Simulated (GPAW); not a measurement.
## Dielectric function and optical constants of BeTe

Aim: the dielectric function of BeTe, and the optical constants that follow from it. The cell comes from an older database entry, whose edges can differ from later determinations, mostly by under a per cent.

Main program and level: GPAW 26.7.0; DFT, PBE, plane-wave PAW (GPAW data sets), scalar-relativistic, RPA, optical limit.

The database entry behind the starting cell differs from later determinations by our own check (an axis about 1.5 % short against later determinations), so it need not match the best structure at ambient conditions.

## (1) Starting point

The structure is cubic, space group F-43m (No. 216). The conventional cell has a = 5.540 Å, b = 5.540 Å, c = 5.540 Å, α = 90.00°, β = 90.00°, γ = 90.00°. Nearest to Te lie 4 Be at 2.40 Å. Nearest to Be lie 4 Te at 2.40 Å. Farther neighbours and most contacts between anions are not listed.

## (2) Ground state

The self-consistent density comes first; it also tells whether there is a gap, which decides the occupations and the need for a Drude term.

This step: DFT, PBE, plane-wave PAW (GPAW data sets), scalar-relativistic, ground state (GPAW 26.7.0).

gs.py

```python
from ase import Atoms
from ase.dft.bandgap import bandgap
from gpaw import GPAW, PW, FermiDirac

atoms = Atoms(['Te', 'Be'],
              cell=[[0.000000000000, 2.770000000000, 2.770000000000],
                    [2.770000000000, 0.000000000000, 2.770000000000],
                    [2.770000000000, 2.770000000000, 0.000000000000]],
              scaled_positions=[[0.750000000000, 0.750000000000, 0.750000000000],
                                [0.000000000000, 0.000000000000, 0.000000000000]],
              pbc=[True, True, True])
atoms.calc = GPAW(mode=PW(500), xc='PBE', kpts={'size': (7, 7, 7), 'gamma': True},
                  occupations=FermiDirac(0.05), maxiter=150, txt='gs.txt')
print('energy (eV)', atoms.get_potential_energy())
print('Fermi level (eV)', atoms.calc.get_fermi_level())
print('valence electrons', atoms.calc.get_number_of_electrons())
print('gap (eV)', bandgap(atoms.calc, output=None)[0])
print('direct gap (eV)', bandgap(atoms.calc, direct=True, output=None)[0])
atoms.calc.write('gs.gpw')
```

Run with:

```bash
> OMP_NUM_THREADS=1 python gs.py
```

Numbers of over 12 decimals in the logs are rounded to 6 here.

What it wrote:

```text
__  _  _
 | _ |_)|_||  |
 |__||  | ||/\| - 26.7.0

Versions:
  Python: 3.12.14
  ASE:    3.29.0
  Numpy:  2.5.5
  Scipy:  1.18.1
  Libxc:  7.0.0

Input parameters:
  mode=PW(ecut=500.0),
  kpts=MonkhorstPack(size=(7, 7, 7), gamma=True),
  maxiter=150,
  occupations=Occupations(name='fermi-dirac', width=0.05, fixmagmom=False),
  xc=XC(name='PBE')

Diagonalizing LCAO Hamiltonian
Converting LCAO to pw mode

                    Te

       Be

Atoms  # Å, Bohr magnetons
|   | symbol |        x |        y |        z |    initial magnetic moments |
| 0 |     Te | 4.155000 | 4.155000 | 4.155000 | ( 0.0000,  0.0000,  0.0000) |
| 1 |     Be | 0.000000 | 0.000000 | 0.000000 | ( 0.0000,  0.0000,  0.0000) |

Unit cell  # Å
| periodic |        x |        y |        z |  lengths |    angles |
|      yes | 0.000000 | 2.770000 | 2.770000 | 3.917372 | 60.000000 |
|      yes | 2.770000 | 0.000000 | 2.770000 | 3.917372 | 60.000000 |
|      yes | 2.770000 | 2.770000 | 0.000000 | 3.917372 | 60.000000 |

Number of symmetries: 24
Symmetry operations  # r_c * U_cc + t_c -> r_c
|    | kind |            matrix            |
|  0 |  E   |  1, 0, 0,  0, 1, 0,  0, 0, 1 |
|  1 |  σ   |  1, 0, 0,  0, 0, 1,  0, 1, 0 |
|  2 |  σ   |  1, 0,-1,  0, 1,-1,  0, 0,-1 |
|  3 |  C3  |  1, 0,-1,  0, 0,-1,  0, 1,-1 |
|  4 |  C3  |  1,-1, 0,  0,-1, 1,  0,-1, 0 |
|  5 |  σ   |  1,-1, 0,  0,-1, 0,  0,-1, 1 |
|  6 |  σ   |  0, 1, 0,  1, 0, 0,  0, 0, 1 |
|  7 |  C3  |  0, 1, 0,  0, 0, 1,  1, 0, 0 |
|  8 |  C2  |  0, 1,-1,  1, 0,-1,  0, 0,-1 |
|  9 |  S4  |  0, 1,-1,  0, 0,-1,  1, 0,-1 |
| 10 |  C3  |  0, 0, 1,  1, 0, 0,  0, 1, 0 |
| 11 |  σ   |  0, 0, 1,  0, 1, 0,  1, 0, 0 |
| 12 |  S4  |  0, 0,-1,  1, 0,-1,  0, 1,-1 |
| 13 |  C3  |  0, 0,-1,  0, 1,-1,  1, 0,-1 |
| 14 |  S4  |  0,-1, 1,  1,-1, 0,  0,-1, 0 |
| 15 |  C2  |  0,-1, 1,  0,-1, 0,  1,-1, 0 |
| 16 |  C3  |  0,-1, 0,  1,-1, 0,  0,-1, 1 |
| 17 |  S4  |  0,-1, 0,  0,-1, 1,  1,-1, 0 |
| 18 |  S4  | -1, 1, 0, -1, 0, 1, -1, 0, 0 |
| 19 |  C3  | -1, 1, 0, -1, 0, 0, -1, 0, 1 |
| 20 |  C3  | -1, 0, 1, -1, 1, 0, -1, 0, 0 |
| 21 |  S4  | -1, 0, 1, -1, 0, 0, -1, 1, 0 |
| 22 |  σ   | -1, 0, 0, -1, 1, 0, -1, 0, 1 |
| 23 |  C2  | -1, 0, 0, -1, 0, 1, -1, 1, 0 |

BZ-sampling:
  Number of BZ points: 343
  Number of IBZ points: 20

  Monkhorst-Pack size: [7, 7, 7]
  Monkhorst-Pack shift: [0, 0, 0]

K-points  # in reciprocal-cell coordinates
|     |                                coordinates |     weight |
|   0 | (  0.00000000,   0.00000000,   0.00000000) | 0.00291545 |
|   1 | (  0.14285714,   0.14285714,   0.00000000) | 0.01749271 |
|   2 | (  0.14285714,   0.14285714,   0.14285714) | 0.02332362 |
|   3 | (  0.28571429,   0.14285714,   0.14285714) | 0.03498542 |
|   4 | (  0.28571429,   0.28571429,   0.00000000) | 0.01749271 |
|   5 | (  0.28571429,   0.28571429,   0.14285714) | 0.06997085 |
|   6 | (  0.28571429,   0.28571429,   0.28571429) | 0.02332362 |
|   7 | (  0.42857143,  -0.28571429,  -0.28571429) | 0.03498542 |
|   8 | (  0.42857143,   0.28571429,  -0.42857143) | 0.13994169 |
|   9 | (  0.42857143,   0.28571429,  -0.28571429) | 0.06997085 |
| ... |                                            |            |
|  19 | (  0.42857143,   0.42857143,   0.42857143) | 0.02332362 |

Plane wave coefficients: 1087
Cutoff: 500.0 eV

Spin-components: 1 (collinear spins)
Bands:           8
Projectors:      8
Spin-degeneracy: 2
Datatype:        complex128

Parallelization:
  kpt:    1
  domain: 1
  band:   1

Density:
  Valence electrons: 8.0
  Components: 1
  Grid points: [21 21 21]
  Charge: 0.0  # |e|

Potential:
  Grid points: [21 21 21]

species:
  Te:
    name:    Tellurium
    id:
    Z:       52.0
    valence: 6
    core:    46
    charge:  0.0  # [|e|]
    compensation charges:
      type: gauss
      rc: 0.36  # [Å]
      lmax: 2
    cutoffs:
      filter: 2.09  # [Å]
      core: 3.17  # [Å]
    projectors
    | kind |    occ | energy [eV] | rcut [Å] |
    |   5s |  2.000 |     -15.089 |    1.180 |
    |   5p |  4.000 |      -5.955 |    1.196 |
    |    s |        |      12.123 |    1.180 |
    |    p |        |      21.256 |    1.196 |
    |    d |        |       0.000 |    1.238 |

    Using partial waves for Te as LCAO basis

  Be:
    name:    Beryllium
    id:
    Z:       4.0
    valence: 2
    core:    2
    charge:  0.0  # [|e|]
    compensation charges:
      type: gauss
      rc: 0.25  # [Å]
      lmax: 2
    cutoffs:
      filter: 1.42  # [Å]
      core: 1.77  # [Å]
    projectors
    | kind |    occ | energy [eV] | rcut [Å] |
    |   2s |  2.000 |      -5.610 |    0.794 |
    |   2p |  0.000 |      -2.018 |    0.794 |
    |    s |        |      21.602 |    0.794 |

    Using partial waves for Be as LCAO basis

Reference energy: -185188.868407  # eV

eigensolver:
  PPCG
  Converge bands: occupied
  niter=2

density mixing:
  MSR1-Mixer
  Pratt-step length: 0.05
  Maximum mixing coefficient: 0.75
  Old densities: 10
  SVD Regularization: 0.005
  Good broyden scale: 1.0
  Trust region scale: 1.0
  Backstep threshold: 4.0
  History deletion threshold: 6.0
  Fourier metric: weight=20.0, sigma=0.015

occupation numbers:
  Fermi-Dirac:
    width: 0.0500  # eV

poisson solver:
  ecut: 4000.0  # eV

xc functional:
  name: PBE with 2 nearest neighbor stencil

convergence criteria:
- Maximum [total energy] change in last 3 cyles: 0.0005 eV / valence electron
- Maximum integral of absolute [dens]ity change: 0.0001 electrons / valence electron
- Maximum integral of absolute [eigenst]ate change: 4e-08 eV^2 / valence electron
maximum number of iterations: 150

SCF iterations
|iter     |      energy | eigst |  dens |
|iter:   1||   -7.746761 | -0.17 |       |
|iter:   2||   -7.726625 | -2.22 | -0.91 |
|iter:   3||   -7.600062 | -2.02 | -0.94 |
|iter:   4||   -7.601278 | -3.07 | -1.53 |
|iter:   5||   -7.601968c| -4.25 | -2.03 |
|iter:   6||   -7.602007c| -5.39 | -2.67 |
|iter:   7||   -7.602008c| -6.67 | -3.65 |
|iter:   8||   -7.602009c| -7.59c| -4.08c|

Converged in 8 steps
SCF loop duration: 3.405 s (0.426 s/step)
Energy contributions relative to reference atoms: (reference = -185188.868407)

Energy contributions:
  Kinetic:          18.486069
  Coulomb:         -16.520001
  Zero:              0.135492
  External:          0.000000
  Xc:               -9.703568
  Entropy:          -0.000000
  Spinorbit:         0.000000
  ----------------------------
  Free energy:      -7.602009
  Extrapolated:     -7.602009

dipole moment: (-0.414090, -0.414090, -0.414090)  # |e|*Ang

Fermi level: 6.489
Eigenvalues  # (at kpt = [0.000, 0.000, 0.000])
| band index |      eig [eV] | occ [0-2] |
|          0 |        -7.057 |     2.000 |
|          1 |         5.562 |     2.000 |
|          2 |         5.562 |     2.000 |
|          3 |         5.562 |     2.000 |
|          4 |         9.147 |     0.000 |
|          5 |         9.147 |     0.000 |
|          6 |         9.147 |     0.000 |
|          7 |         9.762 |     0.000 |

Gap: 1.920 eV
Transition (v -> c):
  (s=0, k=0, n=3, [0.00, 0.00, 0.00]) -> (s=0, k=16, n=4, [0.43, 0.43, 0.00])
Direct/indirect transitions are different
Direct gap: 3.585 eV
Transition at: (s=0, k=0, n=3, [0.00, 0.00, 0.00])

--- standard output ---
energy (eV) -7.602009
Fermi level (eV) 6.488603
valence electrons 8.0
gap (eV) 1.919973
direct gap (eV) 3.584822
```

Run time: 5 s. Hardware: 1 thread of Intel Xeon at 2.70GHz, shared host; peak memory 0.13 GiB.

This step gave:

| Quantity | Value |
| --- | --- |
| energy | -7.602 eV |
| Fermi energy | 6.489 eV |
| gap on the k-mesh | 1.920 eV |
| direct gap on the mesh | 3.585 eV |
| electrons | 8 |

There is a gap, 1.92 eV on this mesh (points off the mesh can give less), so no carriers' term is needed.

## (3) Bands for the response

The response needs many more empty bands than the density does.

This step: DFT, PBE, plane-wave PAW (GPAW data sets), scalar-relativistic, bands at fixed density (GPAW 26.7.0).

nscf.py

```python
from ase.dft.bandgap import bandgap
from gpaw import GPAW, FermiDirac

calc = GPAW('gs.gpw').fixed_density(kpts={'size': (11, 11, 11), 'gamma': True}, nbands=32, convergence={'bands': 26},
                                    occupations=FermiDirac(0.001), txt='nscf.txt')
print('gap (eV)', bandgap(calc, output=None)[0])
print('direct gap (eV)', bandgap(calc, direct=True, output=None)[0])
print('top band over the Fermi level (eV)', min(calc.get_eigenvalues(kpt=k)[25] for k in range(len(calc.get_ibz_k_points()))) - calc.get_fermi_level())
calc.write('full.gpw', mode='all')
```

Run with:

```bash
> OMP_NUM_THREADS=1 python nscf.py
```

What it wrote:

```text
Diagonalizing LCAO Hamiltonian
Converting LCAO to pw mode
convergence criteria:
- Maximum integral of absolute [eigenst]ate change: 4e-08 eV^2 / valence electron
maximum number of iterations: 150

SCF iterations
|iter     |      energy | eigst |  dens |
|iter:   1||             | +3.55 |       |
|iter:   2||             | +1.98 |       |
|iter:   3||             | -0.07 |       |
|iter:   4||             | -1.41 |       |
|iter:   5||             | -2.73 |       |
|iter:   6||             | -3.75 |       |
|iter:   7||             | -5.06 |       |
|iter:   8||             | -6.07 |       |
|iter:   9||             | -7.07 |       |
|iter:  10||             | -7.54c|       |
SCF steps: 10
  __  _  _
 | _ |_)|_||  |
 |__||  | ||/\| - 26.7.0

Versions:
  Python: 3.12.14
  ASE:    3.29.0
  Numpy:  2.5.5
  Scipy:  1.18.1
  Libxc:  7.0.0

Input parameters:
  mode=PW(ecut=500.0),
  convergence={'bands': 26},
  gpts=array([21, 21, 21]),
  kpts=MonkhorstPack(size=(11, 11, 11), gamma=True),
  maxiter=150,
  nbands=32,
  occupations=Occupations(name='fermi-dirac', width=0.001, fixmagmom=False),
  parallel={},
  xc=XC(name='PBE')

--- standard output ---
gap (eV) 1.883276
direct gap (eV) 3.584822
top band over the Fermi level (eV) 26.655172
```

The job ended after 41 s (1 thread; peak memory 0.18 GiB).

This step gave:

| Quantity | Value |
| --- | --- |
| gap on the k-mesh | 1.883 eV |

## (4) Dielectric function, RPA

Transitions between filled and empty bands, summed over the zone, give the optical response, so mesh, band count and broadening shape it.

The induced potential is part of this response.

This step: DFT, PBE, plane-wave PAW (GPAW data sets), scalar-relativistic, RPA, optical limit (GPAW 26.7.0).

df.py

```python
from gpaw.response.df import DielectricFunction

df = DielectricFunction('full.gpw', frequencies={'type': 'nonlinear', 'domega0': 0.03, 'omega2': 8},
                        ecut=50,
                        eta=0.15,
                        nbands=26,
                        txt='df.txt')
for direction in ['x', 'z']:
    df.get_dielectric_function(xc='RPA', direction=direction, filename=f'df_{direction}.csv')
```

Run with:

```bash
> OMP_NUM_THREADS=1 python df.py
```

What it wrote:

```text
Using integrator: PointIntegrator
NonLinearFrequencyDescriptor(from 0.000 to 45.181 eV, 452 points)
Nonperiodic BCs:  [False False False]
Using integrator: PointIntegrator
NonLinearFrequencyDescriptor(from 0.000 to 45.181 eV, 452 points)
Nonperiodic BCs:  [False False False]

Calculating chi0 body with:
    Ground state adapter containing:
    Number of spins: 1
    Number of kpoints: 1331
    Number of irreducible kpoints: 56
    Number of completely occupied states: 4
    Number of partially occupied states: 4

    Linear response parametrization:
    q_c: [0.0, 0.0, 0.0]
    Number of frequency points: 452
    Planewave cutoff: 50.0
    Number of bands: 26
    Number of planewaves: 27
    Broadening (eta): 0.15

Integrating chi0 body.

Symmetries of q_c:
    Direct symmetries (Uq -> q): 24
    Indirect symmetries (TUq -> q): 24
In total 48 allowed symmetries.

56 groups of equivalent kpoints. 95.792637% reduction.

Integral kind: spectral function

Calculating chi0 optical extensions with:
    Ground state adapter containing:
    Number of spins: 1
    Number of kpoints: 1331
    Number of irreducible kpoints: 56
    Number of completely occupied states: 4
    Number of partially occupied states: 4

    Linear response parametrization:
    Number of frequency points: 452
    Planewave cutoff: 50.0
    Number of bands: 26
    Number of planewaves: 27
    Broadening (eta): 0.15
Integrating chi0 head and wings.

Symmetries of q_c:
    Direct symmetries (Uq -> q): 24
    Indirect symmetries (TUq -> q): 24
In total 48 allowed symmetries.

56 groups of equivalent kpoints. 95.792637% reduction.

Integral kind: spectral function wings
```

Run time: 5.5 s. Hardware: 1 thread; peak memory 0.19 GiB.

Numbers from this step:

| Item | Value |
| --- | --- |
| electronic dielectric constant ε∞, mean over x, y and z (by symmetry where fewer were run) | 7.032 |
| main peak of Im epsilon, first axis | 5.071 eV |

The Im ε, E ∥ x or z has structure finer than the step of the table below, so its rows give means over 0.25 eV, whole bins alone (the curve runs from 0 to 14.0 eV). Peaks (eV: height): 5.077: 21.3, 5.867: 17.5.

Values under the direct gap are tails of Lorentzian lines. Table of Im ε, E ∥ x or z by photon energy; means over each step:

```csv
photon energy (eV),"Im ε, E ∥ x or z"
0.25,0.0153
0.50,0.0311
0.75,0.0479
1.00,0.0663
1.25,0.0869
1.50,0.111
1.75,0.140
2.00,0.176
2.25,0.222
2.50,0.284
2.75,0.375
3.00,0.519
3.25,0.797
3.50,1.54
3.75,3.41
4.00,6.03
4.25,8.05
4.50,9.66
4.75,13.6
5.00,19.7
5.25,17.2
5.50,13.5
5.75,15.6
6.00,15.6
6.25,11.7
6.50,9.13
6.75,6.37
7.00,4.52
7.25,3.98
7.50,3.99
7.75,5.24
8.00,4.71
8.25,4.12
8.50,3.61
8.75,2.54
9.00,2.09
9.25,1.83
9.50,1.84
9.75,2.00
10.00,2.07
10.25,1.67
10.50,1.56
10.75,1.62
11.00,1.36
11.25,1.38
11.50,1.21
11.75,1.09
12.00,1.00
12.25,0.897
12.50,0.801
12.75,0.815
13.00,0.798
13.25,0.804
13.50,0.846
13.75,0.726
```

Re ε, E ∥ x or z against photon energy:

photon energy (eV), Re ε, E ∥ x or z and a bar from the least value:
```
      0.0        7.0 ###################
      0.5        7.1 ###################
      1.0        7.2 ####################
      1.5        7.5 ####################
      2.0        8.0 #####################
      2.5        8.7 ######################
      3.0       10.0 ########################
      3.5       12.5 ###########################
      4.0       14.2 ##############################
      4.5       13.8 #############################
      5.0       10.3 ########################
      5.5        1.3 ###########
      6.0       -4.0 ###
      6.5       -5.9 
      7.0       -4.4 ##
      7.5       -1.9 ######
      8.0       -3.3 ####
      8.5       -3.5 ####
      9.0       -2.6 #####
      9.5       -1.7 ######
     10.0       -1.7 ######
     10.5       -1.3 #######
     11.0       -1.3 #######
     11.5       -1.2 #######
     12.0       -1.0 #######
     12.5       -0.7 ########
     13.0       -0.6 ########
     13.5       -0.5 ########
```

Table of refractive index n and extinction k by photon energy:

```csv
photon energy (eV),n,k
0.0,2.65,0
0.5,2.66,0.00584
1.0,2.69,0.0123
1.5,2.74,0.0202
2.0,2.83,0.0310
2.5,2.96,0.0479
3.0,3.16,0.0813
3.5,3.54,0.211
4.0,3.85,0.801
4.5,3.91,1.22
5.0,4.07,2.49
5.5,2.69,2.43
6.0,2.47,3.18
6.5,1.58,2.90
7.0,0.969,2.32
7.5,1.10,1.76
8.0,1.10,2.13
8.5,0.874,2.06
9.0,0.603,1.74
9.5,0.636,1.44
10.0,0.705,1.48
10.5,0.607,1.27
11.0,0.535,1.24
11.5,0.503,1.19
12.0,0.463,1.08
12.5,0.413,0.947
13.0,0.459,0.874
13.5,0.499,0.872
```

The Im ε, E ∥ x or z has structure finer than the step of the table below, so its rows give means over 0.25 eV, whole bins alone (the curve runs from 0 to 14.0 eV). Peaks (eV: height): without local fields 5.029: 26.1, 5.816: 20.5; with local fields 5.077: 21.3, 5.867: 17.5.

Values under the direct gap are tails of Lorentzian lines. The Im ε, E ∥ x or z by photon energy; means over each step:

```csv
photon energy (eV),without local fields,with local fields
0.25,0.0185,0.0153
0.50,0.0375,0.0311
0.75,0.0577,0.0479
1.00,0.0800,0.0663
1.25,0.105,0.0869
1.50,0.134,0.111
1.75,0.170,0.140
2.00,0.214,0.176
2.25,0.271,0.222
2.50,0.348,0.284
2.75,0.461,0.375
3.00,0.642,0.519
3.25,0.994,0.797
3.50,1.95,1.54
3.75,4.32,3.41
4.00,7.66,6.03
4.25,10.1,8.05
4.50,12.6,9.66
4.75,18.3,13.6
5.00,24.7,19.7
5.25,19.7,17.2
5.50,16.0,13.5
5.75,19.2,15.6
6.00,16.4,15.6
6.25,11.5,11.7
6.50,8.84,9.13
6.75,6.14,6.37
7.00,4.63,4.52
7.25,4.38,3.98
7.50,4.62,3.99
7.75,5.71,5.24
8.00,4.46,4.71
8.25,3.92,4.12
8.50,3.11,3.61
8.75,2.29,2.54
9.00,1.95,2.09
9.25,1.82,1.83
9.50,1.85,1.84
9.75,2.03,2.00
10.00,1.91,2.07
10.25,1.55,1.67
10.50,1.53,1.56
10.75,1.51,1.62
11.00,1.28,1.36
11.25,1.27,1.38
11.50,1.08,1.21
11.75,0.989,1.09
12.00,0.910,1.00
12.25,0.813,0.897
12.50,0.771,0.801
12.75,0.781,0.815
13.00,0.765,0.798
13.25,0.774,0.804
13.50,0.779,0.846
13.75,0.632,0.726
```

Values under the direct gap are tails of Lorentzian lines. Table of loss function −Im 1/ε at q → 0, E ∥ x or z by energy loss; read off at these points:

```csv
energy loss (eV),"loss function −Im 1/ε at q → 0, E ∥ x or z"
0.00,0
0.50,6.2e-4
1.00,0.00126
1.50,0.00195
2.00,0.00274
2.50,0.00370
3.00,0.00514
3.50,0.00948
4.00,0.0257
4.50,0.0340
5.00,0.0391
5.50,0.0755
6.00,0.0598
6.50,0.0768
7.00,0.113
7.50,0.209
8.00,0.142
8.50,0.143
9.00,0.184
9.50,0.297
10.00,0.287
10.50,0.391
11.00,0.396
11.50,0.426
12.00,0.523
12.50,0.687
13.00,0.844
13.34,0.919
13.50,0.855
```

Optical constants at common wavelengths, from n + ik = √ε:

```csv
wavelength (nm),n,k,R (%),1/α
1064,2.71,0.015,21.2,5.8 µm
633,2.82,0.030,22.7,1.7 µm
532,2.91,0.041,23.8,1.0 µm
450,3.05,0.061,25.6,583 nm
308,3.85,0.831,36.4,29 nm
248,4.07,2.488,49.0,7.9 nm
193,1.66,2.940,57.7,5.2 nm
```

Below the direct gap, k and the depth come from the tails of the Lorentzian lines, not from transitions.

Rows near the edge hang on the gap, which this functional as a rule makes too small, and phonon-assisted absorption is left out.

## (5) Summary of results

```
electronic dielectric constant ε∞, mean over x, y and z (by symmetry where fewer were run) (RPA) : 7.03
main peak of Im epsilon, first axis                                                              : 5.07 eV
```

At this level (PBE, RPA) BeTe has ε∞ = 7.03 and n = 2.68 at 1550 nm, and Im ε peaks at 5.1 eV. On the mesh the gap is 1.88 eV and the least direct gap 3.58 eV, so on this mesh the band edges lie at different points. Local fields change the static value along x from 7.92 to 7.03 (-11 %). Distinct maxima of Im ε, read by a parabola through the highest points, lie at 5.07 eV (21), 5.87 eV (17) and 7.83 eV (5.7). Excitons and phonon-assisted transitions are missing; PBE gaps are as a rule too small, which pulls the onset down and ε∞ up. Spin-orbit coupling is left out although heavy atoms are present. The sum runs over mesh points, so small or evenly spaced maxima can still be ripples of the mesh.

[Machine, clock and banner lines and Python warnings are left out of the logs.]

[Logs are printed without paths, hosts, clocks, repeated set-up lines and the standing remarks that a program may print on its own settings, such as how far it seeks lower states.]

[Hosts, paths, dates, database ids (printed as entryN), source tags and the programs' standing remarks are cut or masked in the printed files.]
